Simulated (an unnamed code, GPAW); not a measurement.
# TiSeS (model structure): what the settings do to the optical spectrum

Settings are changed, step by step, from a base run on TiSeS (model structure). The structure is a model built here, which may or may not match a known phase. The cell is first relaxed with the unnamed code.

Main program and level: GPAW 26.7.0; DFT, PBE, plane-wave PAW (GPAW data sets), scalar-relativistic, RPA, optical limit.

Most raw output is cut from this account.

## 1. Starting point

The cell holds 3 atoms: 1 Se, 1 Ti and 1 S. Cell: a = 3.536 Å, b = 3.536 Å, c = 29.703 Å, α = 90.0°, β = 90.0°, γ = 120.0°. The S of the upper face replaced by Se in a single layer of TiS2. Vacuum lies along c. The height across the vacuum is the one that the program set for its solve, not the one typed.

## 2. Relaxation

The structure was built or cut out here, so it is relaxed before any spectrum is computed.

This step: DFT, PBE, plane-wave PAW, default files, scalar-relativistic, relaxation (unnamed code).

input.yaml

```yaml
crystal:
  lattice:
    - [3.5364918917, 2.9e-09, 0.0]
    - [-1.7682459484, 3.0626918171, 0.0]
    - [0.0, 0.0, 18.8475]
  atoms:
    - { symbol: Se, position: [0.6666666667, 0.3333333333, 0.57829673] }
    - { symbol: Ti, position: [0.0, 0.0, 0.5] }
    - { symbol: S, position: [0.3333333333, 0.6666666667, 0.42170327] }
  periodic: [true, true, false]
kpoints:
  mp_grid: { grid: [7, 7, 1] }
scf:
  occupations: { method: fermi_dirac, width: 0.05 }
hamiltonian:
  xc: pbe
output:
  forces: true
  stress: true
relax:
  f_tol: 0.02
  max_steps: 50
  cell: {}
```

The run is started by

```sh
> dft run input.yaml --threads 1 --pin off --max-ram 4096MiB --backend cpu --events-out ev --progress --plain --runs-dir out
```

Wall time 25 s (1 thread of Arm Neoverse V2, shared host); peak memory 0.45 GiB.

With the open boundary the program solves in a cell lengthened to 29.7 Å along the normal; volumes below are of that cell.

Relaxation path:

| step | energy less that of the first step (eV) | largest force component (eV/Å) | volume (Å³) |
| --- | --- | --- | --- |
| 1 | 0.0000 | 1.7644 | 321.72 |
| 2 | -0.1540 | 0.1735 | 313.14 |
| 3 | -0.1574 | 0.0952 | 309.45 |
| 4 | -0.1578 | 0.0263 | 309.32 |
| 5 | -0.1578 | 0.0007 | 309.44 |
| 6* | -0.1577 | 0.0007 | 309.44 |

Relaxation steps marked * repeat the geometry before them on a plane-wave basis chosen anew for their cell, so energy and pressure can jump there.

The run keeps the 6 symmetry operations that it works with, so distortions that break them were not tested.

| cell as run | before | after | change |
| --- | --- | --- | --- |
| a (Å) | 3.536 | 3.468 | -1.9 % |
| b (Å) | 3.536 | 3.468 | -1.9 % |

The atoms that moved most (Å, along periodic axes as changes of fractional coordinates times the final cell, across vacuum about the mean position):

| atom | dx | dy | dz | length |
| --- | --- | --- | --- | --- |
| Ti2 | 0.000 | 0.000 | -0.096 | 0.096 |
| Se1 | 0.000 | 0.000 | 0.060 | 0.060 |
| S3 | 0.000 | 0.000 | 0.036 | 0.036 |

The relaxed structure:

```cif
data_structure
_symmetry_space_group_name_H-M 'P 1'
_symmetry_Int_Tables_number 1
_cell_length_a 3.4684
_cell_length_b 3.4684
_cell_length_c 29.7028
_cell_angle_alpha 90.000
_cell_angle_beta 90.000
_cell_angle_gamma 120.000
_cell_volume 309.44
loop_
_atom_site_label
_atom_site_type_symbol
_atom_site_fract_x
_atom_site_fract_y
_atom_site_fract_z
_atom_site_occupancy
Se1 Se 0.66667 0.33333 0.36897 1
Ti2 Ti 0.00000 0.00000 0.31403 1
S3 S 0.33333 0.66667 0.26881 1
```

The relaxation ends with a largest force component of 6.9e-4 eV/Å.

## 3. Ground state

The self-consistent density comes first; it also tells whether there is a gap, which decides the occupations and the need for a Drude term.

This step: DFT, PBE, plane-wave PAW (GPAW data sets), scalar-relativistic, ground state (GPAW 26.7.0).

The cell differs from the one that the last finished run ended in (c 29.703 → 18.848 Å).

gs.py

```python
from ase import Atoms
from ase.dft.bandgap import bandgap
from gpaw import GPAW, PW, FermiDirac

atoms = Atoms(['Se', 'Ti', 'S'],
              cell=[[3.468353237702, 0.000000002864, 0.000000000000],
                    [-1.734176621332, 3.003682011716, 0.000000000000],
                    [0.000000000000, 0.000000000000, 18.847500000000]],
              scaled_positions=[[0.666666666667, 0.333333333333, 0.578927003600],
                                [0.000000000000, 0.000000000000, 0.492337382900],
                                [0.333333333333, 0.666666666667, 0.421072996400]],
              pbc=[True, True, False])
atoms.calc = GPAW(mode=PW(400), xc='PBE', kpts={'size': (7, 7, 1), 'gamma': True},
                  occupations=FermiDirac(0.05), maxiter=150, txt='gs.txt')
print('energy (eV)', atoms.get_potential_energy())
print('Fermi level (eV)', atoms.calc.get_fermi_level())
print('valence electrons', atoms.calc.get_number_of_electrons())
print('gap (eV)', bandgap(atoms.calc, output=None)[0])
print('direct gap (eV)', bandgap(atoms.calc, direct=True, output=None)[0])
atoms.calc.write('gs.gpw')
```

The run is started by

```sh
> OMP_NUM_THREADS=1 python gs.py
```

Read-outs, printed or worked out from the files:

```
energy       : -17.82 eV
Fermi energy : -1.814 eV
electrons    : 24
```

There are states at the Fermi level within the smearing, so the occupations stay smeared and the carriers get a Drude term.

## 4. Bands for the response

The response needs many more empty bands than the density does.

This step: DFT, PBE, plane-wave PAW (GPAW data sets), scalar-relativistic, bands at fixed density (GPAW 26.7.0).

nscf.py

```python
from ase.dft.bandgap import bandgap
from gpaw import GPAW, FermiDirac

calc = GPAW('gs.gpw').fixed_density(kpts={'size': (30, 30, 1), 'gamma': True}, nbands=53, convergence={'bands': 47},
                                    occupations=FermiDirac(0.05), txt='nscf.txt')
print('gap (eV)', bandgap(calc, output=None)[0])
print('direct gap (eV)', bandgap(calc, direct=True, output=None)[0])
print('top band over the Fermi level (eV)', min(calc.get_eigenvalues(kpt=k)[46] for k in range(len(calc.get_ibz_k_points()))) - calc.get_fermi_level())
calc.write('full.gpw', mode='all')
```

The run is started by

```sh
> OMP_NUM_THREADS=1 python nscf.py
```

## 5. Dielectric function, RPA

Local fields let the induced charge screen the field inside the cell, which as a rule lowers ε, most along directions where the density is uneven.

This step: DFT, PBE, plane-wave PAW (GPAW data sets), scalar-relativistic, RPA, optical limit (GPAW 26.7.0).

df.py

```python
from gpaw.response.df import DielectricFunction

df = DielectricFunction('full.gpw', frequencies={'type': 'nonlinear', 'domega0': 0.03, 'omega2': 8},
                        ecut=30,
                        eta=0.2,
                        nbands=47,
                        truncation='2D',
                        rate=0.03,
                        txt='df.txt')
for direction in ['x', 'z']:
    df.get_polarizability(xc='RPA', direction=direction, filename=f'df_{direction}.csv')
```

The run is started by

```sh
> OMP_NUM_THREADS=1 python df.py
```

Numbers from this step:

* strongest absorbance peak: 4.436 eV
* peak absorbance: 10.90 %

The absorbance of the free sheet, E ∥ x by photon energy; read off at these points:

| photon energy (eV) | absorbance of the free sheet, E ∥ x (%) |
| --- | --- |
| 0.50 | 1.53 |
| 1.00 | 5.36 |
| 1.31 | 9.33 |
| 1.50 | 7.67 |
| 2.00 | 4.40 |
| 2.50 | 5.19 |
| 3.00 | 5.80 |
| 3.50 | 7.83 |
| 4.00 | 10.8 |
| 4.42 | 10.9 |
| 4.50 | 10.9 |
| 5.00 | 9.37 |
| 5.50 | 8.23 |
| 6.00 | 5.99 |
| 6.50 | 4.57 |
| 7.00 | 4.07 |
| 7.50 | 5.84 |
| 8.00 | 6.03 |
| 8.50 | 6.94 |
| 9.00 | 8.71 |
| 9.50 | 8.66 |
| 10.00 | 9.38 |
| 10.17 | 9.78 |
| 10.50 | 9.20 |
| 11.00 | 7.73 |
| 11.50 | 6.82 |
| 12.00 | 6.56 |
| 12.50 | 7.03 |
| 13.00 | 6.26 |
| 13.50 | 6.24 |
| 14.00 | 6.65 |
| 14.50 | 5.91 |

The most distinct maxima of the absorbance of the free sheet, E ∥ x lie at 1.31, 4.42 and 10.17 eV, the highest at 4.42 eV.

## 6. Fewer bands

Transitions reach only as high as the empty bands summed, and the bands left out also lower the static response.

Edit df.py of step 5 so:

```diff
@@ -5,3 +5,3 @@
                         eta=0.2,
-                        nbands=47,
+                        nbands=23,
                         truncation='2D',
@@ -9,3 +9,3 @@
                         txt='df.txt')
-for direction in ['x', 'z']:
+for direction in ['x']:
     df.get_polarizability(xc='RPA', direction=direction, filename=f'df_{direction}.csv')
```

The run is started by

```sh
> OMP_NUM_THREADS=1 python df.py
```

Numbers from this step:

| Property | Result |
| --- | --- |
| strongest absorbance peak | 4.469 eV |
| peak absorbance | 11.07 % |

The runs together. Table of absorbance of the free sheet by photon energy; read off at these points:

| photon energy (eV) | base run (%) | fewer bands (%) |
| --- | --- | --- |
| 0.50 | 1.53 | 1.53 |
| 1.00 | 5.36 | 5.37 |
| 1.31 | 9.33 | 9.36 |
| 1.50 | 7.67 | 7.72 |
| 2.00 | 4.40 | 4.45 |
| 2.50 | 5.19 | 5.22 |
| 3.00 | 5.80 | 5.83 |
| 3.50 | 7.83 | 7.89 |
| 4.00 | 10.8 | 10.9 |
| 4.42 | 10.9 | 11.1 |
| 4.50 | 10.9 | 11.1 |
| 5.00 | 9.37 | 9.61 |
| 5.50 | 8.23 | 8.31 |
| 6.00 | 5.99 | - |
| 6.50 | 4.57 | - |
| 7.00 | 4.07 | - |
| 7.50 | 5.84 | - |
| 8.00 | 6.03 | - |
| 8.50 | 6.94 | - |
| 9.00 | 8.71 | - |
| 9.50 | 8.66 | - |
| 10.00 | 9.38 | - |
| 10.17 | 9.78 | - |
| 10.50 | 9.20 | - |
| 11.00 | 7.73 | - |
| 11.50 | 6.82 | - |
| 12.00 | 6.56 | - |
| 12.50 | 7.03 | - |
| 13.00 | 6.26 | - |
| 13.50 | 6.24 | - |
| 14.00 | 6.65 | - |
| 14.50 | 5.91 | - |

The strongest peak goes from 4.44 to 4.47 eV.

## 7. Broadening, 0.02 eV

The broadening is typed; it stands in for lifetimes and for the finite mesh, and it sets peak heights.

Edit df.py of step 6 so:

```diff
@@ -4,4 +4,4 @@
                         ecut=30,
-                        eta=0.2,
-                        nbands=23,
+                        eta=0.02,
+                        nbands=47,
                         truncation='2D',
```

The run is started by

```sh
> OMP_NUM_THREADS=1 python df.py
```

The sum runs over mesh points 0.07 Å⁻¹ apart with no interpolation, so peaks are partly noise of the mesh, and the Drude plasma energy, a sum over the Fermi surface, isn't converged.

The absorbance of the free sheet has structure finer than the step of the table below, so its rows give means over 0.5 eV, whole bins alone (the curve runs from 0.305 to 15.0 eV). Peaks (eV: height): base run 1.31: 9.35, 4.42: 10.9, 10.17: 9.79; broadening, 0.02 eV 1.35: 18.8, 3.89: 15.0, 4.33: 13.0, 5.51: 11.6, 9.35: 10.1, 10.17: 12.5, 10.45: 11.3.

The runs together. Table of absorbance of the free sheet by photon energy; means over each step:

| photon energy (eV) | base run (%) | broadening, 0.02 eV (%) |
| --- | --- | --- |
| 1.0 | 5.66 | 6.73 |
| 1.5 | 7.69 | 9.51 |
| 2.0 | 4.58 | 3.14 |
| 2.5 | 5.11 | 5.03 |
| 3.0 | 5.91 | 5.42 |
| 3.5 | 7.95 | 7.87 |
| 4.0 | 10.6 | 12.1 |
| 4.5 | 10.8 | 11.8 |
| 5.0 | 9.35 | 9.47 |
| 5.5 | 7.93 | 8.16 |
| 6.0 | 6.04 | 5.61 |
| 6.5 | 4.55 | 3.76 |
| 7.0 | 4.17 | 3.22 |
| 7.5 | 5.76 | 6.07 |
| 8.0 | 6.16 | 5.76 |
| 8.5 | 7.07 | 7.00 |
| 9.0 | 8.66 | 9.23 |
| 9.5 | 8.70 | 8.75 |
| 10.0 | 9.30 | 9.97 |
| 10.5 | 9.16 | 9.50 |
| 11.0 | 7.79 | 7.68 |
| 11.5 | 6.83 | 6.62 |
| 12.0 | 6.59 | 6.25 |
| 12.5 | 6.88 | 7.28 |
| 13.0 | 6.28 | 6.04 |
| 13.5 | 6.23 | 6.07 |
| 14.0 | 6.55 | 6.92 |
| 14.5 | 5.98 | 5.90 |

## 8. Carrier damping, 0.01 eV

The carriers' scattering rate is a typed number in the Drude term.

Edit df.py of step 7 so:

```diff
@@ -4,6 +4,6 @@
                         ecut=30,
-                        eta=0.02,
+                        eta=0.2,
                         nbands=47,
                         truncation='2D',
-                        rate=0.03,
+                        rate=0.01,
                         txt='df.txt')
```

The run is started by

```sh
> OMP_NUM_THREADS=1 python df.py
```

This step gave:

```
strongest absorbance peak : 4.436 eV
peak absorbance           : 10.90 %
```

The runs together. Absorbance of the free sheet against photon energy; read off at these points:

| photon energy (eV) | base run (%) | carrier damping, 0.01 eV (%) |
| --- | --- | --- |
| 0.50 | 1.53 | 1.31 |
| 1.00 | 5.36 | 5.32 |
| 1.31 | 9.33 | 9.31 |
| 1.50 | 7.67 | 7.65 |
| 2.00 | 4.40 | 4.39 |
| 2.50 | 5.19 | 5.18 |
| 3.00 | 5.80 | 5.79 |
| 3.50 | 7.83 | 7.83 |
| 4.00 | 10.8 | 10.8 |
| 4.42 | 10.9 | 10.9 |
| 4.50 | 10.9 | 10.9 |
| 5.00 | 9.37 | 9.37 |
| 5.50 | 8.23 | 8.22 |
| 6.00 | 5.99 | 5.99 |
| 6.50 | 4.57 | 4.57 |
| 7.00 | 4.07 | 4.07 |
| 7.50 | 5.84 | 5.83 |
| 8.00 | 6.03 | 6.03 |
| 8.50 | 6.94 | 6.94 |
| 9.00 | 8.71 | 8.71 |
| 9.50 | 8.66 | 8.66 |
| 10.00 | 9.38 | 9.38 |
| 10.17 | 9.78 | 9.78 |
| 10.50 | 9.20 | 9.20 |
| 11.00 | 7.73 | 7.73 |
| 11.50 | 6.82 | 6.82 |
| 12.00 | 6.56 | 6.56 |
| 12.50 | 7.03 | 7.03 |
| 13.00 | 6.26 | 6.26 |
| 13.50 | 6.24 | 6.24 |
| 14.00 | 6.65 | 6.65 |
| 14.50 | 5.91 | 5.91 |

The strongest peak stays at 4.44 eV.

## 9. Tetrahedron sum

Another way to do the sum over the zone.

Edit df.py of step 8 so:

```diff
@@ -7,3 +7,4 @@
                         truncation='2D',
-                        rate=0.01,
+                        integrationmode='tetrahedron integration',
+                        rate=0.03,
                         txt='df.txt')
```

The run is started by

```sh
> OMP_NUM_THREADS=1 python df.py
```

Numbers from this step:

| Quantity | Value |
| --- | --- |
| strongest absorbance peak | 4.555 eV |
| peak absorbance | 11.34 % |

The tetrahedron sum gives smoother curves; where it departs from the point sum, at least one of the two isn't converged on this mesh.

The runs together. Absorbance of the free sheet against photon energy; read off at these points:

| photon energy (eV) | base run (%) | tetrahedron sum (%) |
| --- | --- | --- |
| 0.50 | 1.53 | 1.36 |
| 1.00 | 5.36 | 5.33 |
| 1.31 | 9.33 | 9.58 |
| 1.50 | 7.67 | 8.40 |
| 2.00 | 4.40 | 4.76 |
| 2.50 | 5.19 | 5.49 |
| 3.00 | 5.80 | 6.06 |
| 3.50 | 7.83 | 7.92 |
| 4.00 | 10.8 | 11.2 |
| 4.42 | 10.9 | 11.3 |
| 4.50 | 10.9 | 11.3 |
| 4.56 | 10.8 | 11.3 |
| 5.00 | 9.37 | 9.25 |
| 5.50 | 8.23 | 7.84 |
| 6.00 | 5.99 | 5.85 |
| 6.50 | 4.57 | 4.51 |
| 7.00 | 4.07 | 4.00 |
| 7.50 | 5.84 | 5.86 |
| 8.00 | 6.03 | 6.18 |
| 8.50 | 6.94 | 7.05 |
| 9.00 | 8.71 | 8.85 |
| 9.50 | 8.66 | 8.77 |
| 10.00 | 9.38 | 9.38 |
| 10.17 | 9.78 | 9.76 |
| 10.50 | 9.20 | 9.20 |
| 11.00 | 7.73 | 7.74 |
| 11.50 | 6.82 | 6.63 |
| 12.00 | 6.56 | 6.46 |
| 12.50 | 7.03 | 6.94 |
| 13.00 | 6.26 | 6.42 |
| 13.50 | 6.24 | 6.12 |
| 14.00 | 6.65 | 6.64 |
| 14.50 | 5.91 | 5.93 |

The strongest peak goes from 4.44 to 4.56 eV.

## 10. Coarser mesh, 18×18×1

The spectrum is a sum over the zone, so the mesh is the first thing to converge.

This step: DFT, PBE, plane-wave PAW (GPAW data sets), scalar-relativistic, bands at fixed density (GPAW 26.7.0).

Edit nscf.py of step 4 so:

```diff
@@ -3,3 +3,3 @@
 
-calc = GPAW('gs.gpw').fixed_density(kpts={'size': (30, 30, 1), 'gamma': True}, nbands=53, convergence={'bands': 47},
+calc = GPAW('gs.gpw').fixed_density(kpts={'size': (18, 18, 1), 'gamma': True}, nbands=53, convergence={'bands': 47},
                                     occupations=FermiDirac(0.05), txt='nscf.txt')
```

The run is started by

```sh
> OMP_NUM_THREADS=1 python nscf.py
```

## 11. Dielectric function on the coarser mesh, 18×18×1

This step: DFT, PBE, plane-wave PAW (GPAW data sets), scalar-relativistic, RPA, optical limit (GPAW 26.7.0).

Edit df.py of step 9 so:

```diff
@@ -7,3 +7,2 @@
                         truncation='2D',
-                        integrationmode='tetrahedron integration',
                         rate=0.03,
```

The run is started by

```sh
> OMP_NUM_THREADS=1 python df.py
```

Read-outs, printed or worked out from the files:

- strongest absorbance peak: 4.370 eV
- peak absorbance: 11.04 %

The runs together. The absorbance of the free sheet by photon energy; read off at these points:

| photon energy (eV) | base run (%) | dielectric function on the coarser mesh, 18×18×1 (%) |
| --- | --- | --- |
| 0.50 | 1.53 | 1.76 |
| 1.00 | 5.36 | 5.50 |
| 1.31 | 9.33 | 8.60 |
| 1.50 | 7.67 | 8.06 |
| 2.00 | 4.40 | 4.25 |
| 2.50 | 5.19 | 5.15 |
| 3.00 | 5.80 | 5.80 |
| 3.50 | 7.83 | 7.83 |
| 4.00 | 10.8 | 10.8 |
| 4.38 | 10.9 | 11.0 |
| 4.42 | 10.9 | 11.0 |
| 4.50 | 10.9 | 10.8 |
| 5.00 | 9.37 | 9.29 |
| 5.50 | 8.23 | 8.20 |
| 6.00 | 5.99 | 5.96 |
| 6.50 | 4.57 | 4.57 |
| 7.00 | 4.07 | 4.07 |
| 7.50 | 5.84 | 5.92 |
| 8.00 | 6.03 | 6.01 |
| 8.50 | 6.94 | 6.88 |
| 9.00 | 8.71 | 8.48 |
| 9.50 | 8.66 | 8.62 |
| 10.00 | 9.38 | 9.42 |
| 10.17 | 9.78 | 9.82 |
| 10.50 | 9.20 | 9.08 |
| 11.00 | 7.73 | 7.71 |
| 11.50 | 6.82 | 6.89 |
| 12.00 | 6.56 | 6.57 |
| 12.50 | 7.03 | 6.92 |
| 13.00 | 6.26 | 6.41 |
| 13.50 | 6.24 | 6.17 |
| 14.00 | 6.65 | 6.76 |
| 14.50 | 5.91 | 5.83 |

The strongest peak goes from 4.44 to 4.37 eV.

## 12. Results

```yaml
strongest_absorbance_peak: 4.44 eV
peak_absorbance: 10.9 %
```

In the base run the highest peak of the absorbance, the carriers’ rise at the lowest energies apart, is 10.9 % of normally incident light, at 4.44 eV (E ∥ x, up to 15 eV). The carriers' damping of 0.03 eV is typed, not computed; it shapes the response at the lowest energies. The run has no spin polarisation; magnetic order or correlation, untested here, could change the spectrum. The sum runs over mesh points, so small or evenly spaced maxima can still be ripples of the mesh. GPAW gives the polarisability directly, with the Coulomb interaction cut off across the sheet. In this version of GPAW the matrix elements of the optical limit are incomplete, which can lower ε − 1 by up to a tenth where first-row anions or d states rule, and shift it by more in d metals. GPAW's carrier term has the form −ωp²/(ω + i·rate)², which damps like twice the rate and fails at low energy, so the curves leave the lowest energies out.

[Machine, clock and banner lines and Python warnings are left out of the logs.]

[Logs are printed without paths, hosts, clocks, repeated set-up lines and the standing remarks that a program may print on its own settings, such as how far it seeks lower states.]

[Hosts, paths, dates, database ids (printed as entryN), source tags and the programs' standing remarks are cut or masked in the printed files.]
